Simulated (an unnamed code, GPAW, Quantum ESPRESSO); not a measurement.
# Sr2MgAl3: valence-band photoemission, part 4 of 8

Wanted: projected DOS of Sr2MgAl3, weighted into photoemission and X-ray emission spectra, at several levels of theory.

unnamed code, Quantum ESPRESSO 7.5 and GPAW 26.7.0; DFT, LDA, plane-wave PAW, default files, scalar-relativistic (the session's first sound run).

So far. Step 3 (With PBEsol): Of the bands kept, 5 cross the Fermi level on this path. Step 4 (The same cell in Quantum ESPRESSO): The run ends at a pressure of -6.62 GPa, with forces up to 0.16 eV/Å.

## 5. Quantum ESPRESSO: denser mesh

Level of this step: DFT, LDA, plane waves, ultrasoft GBRV pseudopotentials, scalar-relativistic (Quantum ESPRESSO).

The levels for the density of states are solved on the fixed potential, without another SCF cycle.

Contents of nscf.in:

```
&control
  calculation = 'nscf'
  prefix = 'pes'
  outdir = './tmp'
  pseudo_dir = './pp'
  verbosity = 'high'
/
&system
  ibrav = 0
  nat = 12
  ntyp = 3
  ecutwfc = 40.0
  ecutrho = 200.0
  occupations = 'smearing'
  nbnd = 67
  smearing = 'fd'
  degauss = 0.00367
/
&electrons
  conv_thr = 7.2e-08
  mixing_beta = 0.5
  electron_maxstep = 120
  diago_full_acc = .true.
/
ATOMIC_SPECIES
Sr 87.6200 sr_lda_v1.uspp.F.UPF
Al 26.9815 al_lda_v1.uspp.F.UPF
Mg 24.3050 mg_lda_v1.4.uspp.F.UPF
CELL_PARAMETERS angstrom
 6.369900000 0.000000000 0.000000000
 -3.184950000 5.516495220 0.000000000
 0.000000000 0.000000000 10.140000000
ATOMIC_POSITIONS crystal
Sr 0.666666667 0.333333333 0.940380000
Sr 0.333333333 0.666666667 0.440380000
Sr 0.666666667 0.333333333 0.559620000
Sr 0.333333333 0.666666667 0.059620000
Al 0.667200000 0.833600000 0.750000000
Al 0.833600000 0.166400000 0.250000000
Al 0.166400000 0.332800000 0.750000000
Al 0.332800000 0.166400000 0.250000000
Al 0.166400000 0.833600000 0.750000000
Al 0.833600000 0.667200000 0.250000000
Mg 0.000000000 0.000000000 0.500000000
Mg 0.000000000 0.000000000 0.000000000
K_POINTS automatic
12 12 6 0 0 0
```

On the command line:

```console
> OMP_NUM_THREADS=1 mpirun -n 4 pw.x -nk 4 -in nscf.in > nscf.out
```

Output:

```text
[banner, memory and clock lines left out]
Program PWSCF v.7.5 starts

          URL

     Atomic positions and unit cell read from directory:
     ./tmp/pes.save/

     Message from routine setup:
     using ibrav=0 with symmetry is DISCOURAGED, use correct ibrav instead

     G-vector sticks info

     bravais-lattice index     =            0
     lattice parameter (alat)  =      12.0374  a.u.
     unit-cell volume          =    2404.5312 (a.u.)^3
     number of atoms/cell      =           12
     number of atomic types    =            3
     number of electrons       =        78.00
     number of Kohn-Sham states=           67
     kinetic-energy cutoff     =      40.0000  Ry
     charge density cutoff     =     200.0000  Ry
     Exchange-correlation=  SLA  PZ   NOGX NOGC
                           (   1   1   0   0   0   0   0)

     celldm(1)=  12.037366  celldm(2)=   0.000000  celldm(3)=   0.000000
     celldm(4)=   0.000000  celldm(5)=   0.000000  celldm(6)=   0.000000

     crystal axes: (cart. coord. in units of alat)
               a(1) = (   1.000000   0.000000   0.000000 )
               a(2) = (  -0.500000   0.866025   0.000000 )
               a(3) = (   0.000000   0.000000   1.591862 )

     reciprocal axes: (cart. coord. in units 2 pi/alat)
               b(1) = (  1.000000  0.577350 -0.000000 )
               b(2) = (  0.000000  1.154701  0.000000 )
               b(3) = (  0.000000 -0.000000  0.628195 )

     PseudoPot. # 1 for Sr read from file:
     ./pp/sr_lda_v1.uspp.F.UPF
     Pseudo is Ultrasoft + core correction, Zval = 10.0
     Generated by new atomic code, or converted to UPF format
     Using radial grid of  883 points,  6 beta functions with:
                l(1) =   0
                l(2) =   0
                l(3) =   1
                l(4) =   1
                l(5) =   2
                l(6) =   2
     Q(r) pseudized with  6 coefficients,  rinner =    1.400   1.400   1.400
                                                       1.400   1.400

     PseudoPot. # 2 for Al read from file:
     ./pp/al_lda_v1.uspp.F.UPF
     Pseudo is Ultrasoft + core correction, Zval =  3.0
     Generated by new atomic code, or converted to UPF format
     Using radial grid of  893 points,  3 beta functions with:
                l(1) =   0
                l(2) =   1
                l(3) =   2
     Q(r) pseudized with  8 coefficients,  rinner =    0.900   0.900   0.900
                                                       0.900   0.900

     PseudoPot. # 3 for Mg read from file:
     ./pp/mg_lda_v1.4.uspp.F.UPF
     Pseudo is Ultrasoft, Zval = 10.0
     Generated by new atomic code, or converted to UPF format
     Using radial grid of  821 points,  7 beta functions with:
                l(1) =   0
                l(2) =   0
                l(3) =   0
                l(4) =   1
                l(5) =   1
                l(6) =   2
                l(7) =   2
     Q(r) pseudized with  8 coefficients,  rinner =    1.200   1.200   1.200
                                                       1.200   1.200

     atomic species   valence    mass     pseudopotential
     Sr               10.00    87.62000     Sr( 1.00)
     Al                3.00    26.98150     Al( 1.00)
     Mg               10.00    24.30500     Mg( 1.00)

     24 Sym. Ops., with inversion, found (12 have fractional translation)

                                    s                        frac. trans.

      isym =  1     identity

 cryst.   s( 1) = (     1          0          0      )
                  (     0          1          0      )
                  (     0          0          1      )

 cart.    s( 1) = (  1.0000000 -0.0000000  0.0000000 )
                  (  0.0000000  1.0000000  0.0000000 )
                  (  0.0000000  0.0000000  1.0000000 )

      isym =  2     180 deg rotation - cart. axis [0,0,1]

 cryst.   s( 2) = (    -1          0          0      )    f =(  0.0000000 )
                  (     0         -1          0      )       (  0.0000000 )
                  (     0          0          1      )       ( -0.5000000 )

 cart.    s( 2) = ( -1.0000000  0.0000000  0.0000000 )    f =( -0.0000000 )
                  (  0.0000000 -1.0000000  0.0000000 )       (  0.0000000 )
                  (  0.0000000  0.0000000  1.0000000 )       ( -0.7959309 )

      isym =  3     180 deg rotation - cart. axis [0,1,0]

 cryst.   s( 3) = (    -1          0          0      )    f =( -0.0000000 )
                  (     1          1          0      )       (  0.0000000 )
                  (     0          0         -1      )       (  0.5000000 )

 cart.    s( 3) = ( -1.0000000 -0.0000000  0.0000000 )    f =( -0.0000000 )
                  (  0.0000000  1.0000000  0.0000000 )       (  0.0000000 )
                  (  0.0000000  0.0000000 -1.0000000 )       (  0.7959309 )

      isym =  4     180 deg rotation - cart. axis [1,0,0]

 cryst.   s( 4) = (     1          0          0      )
                  (    -1         -1          0      )
                  (     0          0         -1      )

 cart.    s( 4) = (  1.0000000  0.0000000  0.0000000 )
                  (  0.0000000 -1.0000000  0.0000000 )
                  (  0.0000000  0.0000000 -1.0000000 )

      isym =  5      60 deg rotation - cryst. axis [0,0,1]

 cryst.   s( 5) = (     1          1          0      )    f =( -0.0000000 )
                  (    -1          0          0      )       (  0.0000000 )
                  (     0          0          1      )       ( -0.5000000 )

 cart.    s( 5) = (  0.5000000 -0.8660254  0.0000000 )    f =( -0.0000000 )
                  (  0.8660254  0.5000000  0.0000000 )       (  0.0000000 )
                  (  0.0000000  0.0000000  1.0000000 )       ( -0.7959309 )

      isym =  6      60 deg rotation - cryst. axis [0,0,-1]

 cryst.   s( 6) = (     0         -1          0      )    f =( -0.0000000 )
                  (     1          1          0      )       (  0.0000000 )
                  (     0          0          1      )       ( -0.5000000 )

 cart.    s( 6) = (  0.5000000  0.8660254  0.0000000 )    f =( -0.0000000 )
                  ( -0.8660254  0.5000000  0.0000000 )       (  0.0000000 )
                  (  0.0000000  0.0000000  1.0000000 )       ( -0.7959309 )

      isym =  7     120 deg rotation - cryst. axis [0,0,1]

 cryst.   s( 7) = (     0          1          0      )
                  (    -1         -1          0      )
                  (     0          0          1      )

 cart.    s( 7) = ( -0.5000000 -0.8660254  0.0000000 )
                  (  0.8660254 -0.5000000  0.0000000 )
                  (  0.0000000  0.0000000  1.0000000 )

      isym =  8     120 deg rotation - cryst. axis [0,0,-1]

[...]
Computing kpt #:    11  of    19 on this pool

     Computing kpt #:    12  of    19 on this pool

     Computing kpt #:    13  of    19 on this pool

     Computing kpt #:    14  of    19 on this pool

     Computing kpt #:    15  of    19 on this pool

     Computing kpt #:    16  of    19 on this pool

     Computing kpt #:    17  of    19 on this pool

     Computing kpt #:    18  of    19 on this pool

     Computing kpt #:    19  of    19 on this pool

     ethr =  9.23E-11,  avg # of iterations = 69.8

     End of band structure calculation

          k = 0.0000 0.0000 0.0000 ( 10251 PWs)   bands (ev):

   -69.7365 -69.7365 -37.1722 -37.1722 -37.1722 -37.1722 -37.1597 -37.1596
   -30.2797 -30.2706 -30.2532 -30.2441 -12.4012 -12.4005 -12.4005 -12.3898
   -12.3822 -12.3822 -12.2502 -12.2473 -12.2373 -12.2373 -12.2196 -12.2196
    -1.6022  -0.9036   1.4114   2.3137   2.3137   2.7306   2.7306   2.7871
     3.1828   4.1633   4.1633   4.1845   4.4515   4.4515   4.7738   4.7738
     5.0931   6.1255   6.1255   6.2283   6.8088   7.0573   8.0694   8.0694
     8.1634   8.2285   8.2285   8.2538   8.2538   8.9319   8.9319   9.0317
     9.5555   9.6942   9.6942   9.9528  10.0928  10.0928  10.8154  10.8154
    11.2586  11.2586  11.2888

     occupation numbers
     1.0000   1.0000   1.0000   1.0000   1.0000   1.0000   1.0000   1.0000
     1.0000   1.0000   1.0000   1.0000   1.0000   1.0000   1.0000   1.0000
     1.0000   1.0000   1.0000   1.0000   1.0000   1.0000   1.0000   1.0000
     1.0000   1.0000   1.0000   1.0000   1.0000   1.0000   1.0000   1.0000
     1.0000   1.0000   1.0000   1.0000   1.0000   1.0000   1.0000   1.0000
     0.9993   0.0000   0.0000   0.0000   0.0000   0.0000   0.0000   0.0000
     0.0000   0.0000   0.0000   0.0000   0.0000   0.0000   0.0000   0.0000
     0.0000   0.0000   0.0000   0.0000   0.0000   0.0000   0.0000   0.0000
     0.0000   0.0000   0.0000

          k = 0.0000 0.0000 0.1047 ( 10239 PWs)   bands (ev):

[...]
11.3001  11.3001  11.3105

     occupation numbers
[...]
0.0000   0.0000   0.0000

          k = 0.0000 0.0000 0.2094 ( 10250 PWs)   bands (ev):

[...]
11.1489  11.1548  11.2123

     occupation numbers
[...]
0.0000   0.0000   0.0000

          k = 0.0000 0.0000-0.3141 ( 10250 PWs)   bands (ev):

[...]
10.7630  10.7630  11.1249

     occupation numbers
[...]
0.0000   0.0000   0.0000

          k = 0.0000 0.0962 0.0000 ( 10253 PWs)   bands (ev):

[...]
11.0071  11.0775  11.2265

     occupation numbers
[...]
0.0000   0.0000   0.0000

          k = 0.0000 0.0962 0.1047 ( 10241 PWs)   bands (ev):

[...]
11.0421  11.1044  11.2436

     occupation numbers
[...]
0.0000   0.0000   0.0000

          k = 0.0000 0.0962 0.2094 ( 10226 PWs)   bands (ev):

[...]
10.8987  11.1221  11.1322

     occupation numbers
[...]
0.0000   0.0000   0.0000

          k = 0.0000 0.0962-0.3141 ( 10226 PWs)   bands (ev):

[...]
10.8593  10.8593  11.2522

     occupation numbers
[...]
0.0000   0.0000   0.0000

          k = 0.0000 0.1925 0.0000 ( 10265 PWs)   bands (ev):

[...]
occupation numbers
[...]
k = 0.0000 0.1925 0.1047 ( 10265 PWs)   bands (ev):

[...]
occupation numbers
[...]
k = 0.0000 0.1925 0.2094 ( 10254 PWs)   bands (ev):

[...]
occupation numbers
[...]
k = 0.0000 0.1925-0.3141 ( 10274 PWs)   bands (ev):

[...]
occupation numbers
[...]
k = 0.0000 0.2887 0.0000 ( 10273 PWs)   bands (ev):

[...]
occupation numbers
[...]
k = 0.0000 0.2887 0.1047 ( 10268 PWs)   bands (ev):

[...]
occupation numbers
[...]
k = 0.0000 0.2887 0.2094 ( 10283 PWs)   bands (ev):

[...]
occupation numbers
[...]
k = 0.0000 0.2887-0.3141 ( 10288 PWs)   bands (ev):

[...]
occupation numbers
[...]
k = 0.0000 0.3849 0.0000 ( 10281 PWs)   bands (ev):

[...]
k = 0.0000 0.3849 0.1047 ( 10264 PWs)   bands (ev):

[...]
k = 0.0000 0.3849 0.2094 ( 10282 PWs)   bands (ev):

[...]
k = 0.0000 0.3849-0.3141 ( 10296 PWs)   bands (ev):

[...]
k = 0.0000 0.4811 0.0000 ( 10275 PWs)   bands (ev):

[...]
k = 0.0000 0.4811-0.3141 ( 10288 PWs)   bands (ev):

[...]
k = 0.0000-0.5774 0.0000 ( 10268 PWs)   bands (ev):

[...]
k = 0.0000-0.5774 0.1047 ( 10272 PWs)   bands (ev):

[...]
k = 0.0000-0.5774 0.2094 ( 10292 PWs)   bands (ev):

[...]
k = 0.0000-0.5774-0.3141 ( 10296 PWs)   bands (ev):

[...]
k = 0.0833 0.1443-0.3141 ( 10250 PWs)   bands (ev):

[...]
k = 0.0833 0.2406-0.3141 ( 10276 PWs)   bands (ev):

[...]
k = 0.0833 0.3368-0.3141 ( 10272 PWs)   bands (ev):

[...]
k = 0.0833 0.4330-0.3141 ( 10286 PWs)   bands (ev):

[...]
k = 0.0833 0.5292-0.3141 ( 10300 PWs)   bands (ev):

[...]
k = 0.1667 0.2887-0.3141 ( 10264 PWs)   bands (ev):

[...]
k = 0.1667 0.3849 0.2094 ( 10267 PWs)   bands (ev):

[...]
k = 0.1667 0.3849-0.3141 ( 10258 PWs)   bands (ev):

[...]
k = 0.1667 0.4811 0.0000 ( 10290 PWs)   bands (ev):

[...]
occupation numbers
[...]
k = 0.1667 0.4811 0.1047 ( 10284 PWs)   bands (ev):

[...]
occupation numbers
[...]
k = 0.1667 0.4811 0.2094 ( 10267 PWs)   bands (ev):

[...]
occupation numbers
[...]
k = 0.1667 0.4811-0.3141 ( 10266 PWs)   bands (ev):

[...]
occupation numbers
[...]
k = 0.1667 0.5774 0.0000 ( 10282 PWs)   bands (ev):

[...]
10.5108  10.6058  10.8415

     occupation numbers
[...]
0.0000   0.0000   0.0000

          k = 0.1667 0.5774 0.1047 ( 10269 PWs)   bands (ev):

[...]
10.5511  10.6464  10.7672

     occupation numbers
[...]
0.0000   0.0000   0.0000

          k = 0.1667 0.5774 0.2094 ( 10278 PWs)   bands (ev):

[...]
10.7269  10.7306  10.8340

     occupation numbers
[...]
0.0000   0.0000   0.0000

          k = 0.1667 0.5774-0.3141 ( 10274 PWs)   bands (ev):

[...]
10.7692  10.7692  11.0019

     occupation numbers
[...]
0.0000   0.0000   0.0000   0.0000   0.0000   0.0000   0.0000   0.0000
     0.0000   0.0000   0.0000   0.0000   0.0000   0.0000   0.0000   0.0000
     0.0000   0.0000   0.0000

          k = 0.2500 0.4330 0.0000 ( 10270 PWs)   bands (ev):

   -69.7365 -69.7365 -37.1722 -37.1722 -37.1722 -37.1722 -37.1597 -37.1596
   -30.2709 -30.2621 -30.2617 -30.2529 -12.4269 -12.4249 -12.4107 -12.4052
   -12.3552 -12.3225 -12.3082 -12.2707 -12.2280 -12.2158 -12.2103 -12.1981
    -0.7982  -0.3040   0.2790   0.5220   1.7363   1.8128   2.1584   3.6688
     4.3151   4.4136   4.5033   4.6897   4.7253   5.0235   5.5141   5.6904
     5.9056   6.2612   6.6031   6.6237   7.0415   7.0776   7.1718   7.4432
     7.6971   7.9382   8.1619   8.1839   8.5403   8.6671   8.8521
```

Numbers from this step:

```yaml
fermi_energy: 5.457 eV
```

(Part 4 of 8 ends here.)

[Logs are printed without paths, hosts, clocks, repeated set-up lines and the standing remarks that a program may print on its own settings, such as how far it seeks lower states.]

[Hosts, paths, dates, database ids (printed as entryN), source tags and the programs' standing remarks are cut or masked in the printed files.]

[Maps of the electrostatic potential energy from the unnamed code leave out the sawtooth potential of an applied field or a dipole correction, so their vacuum need not be flat; work functions include it.]

[Peak lists hold at most the 14 tallest peaks of each spectrum; further lines can be left out.]
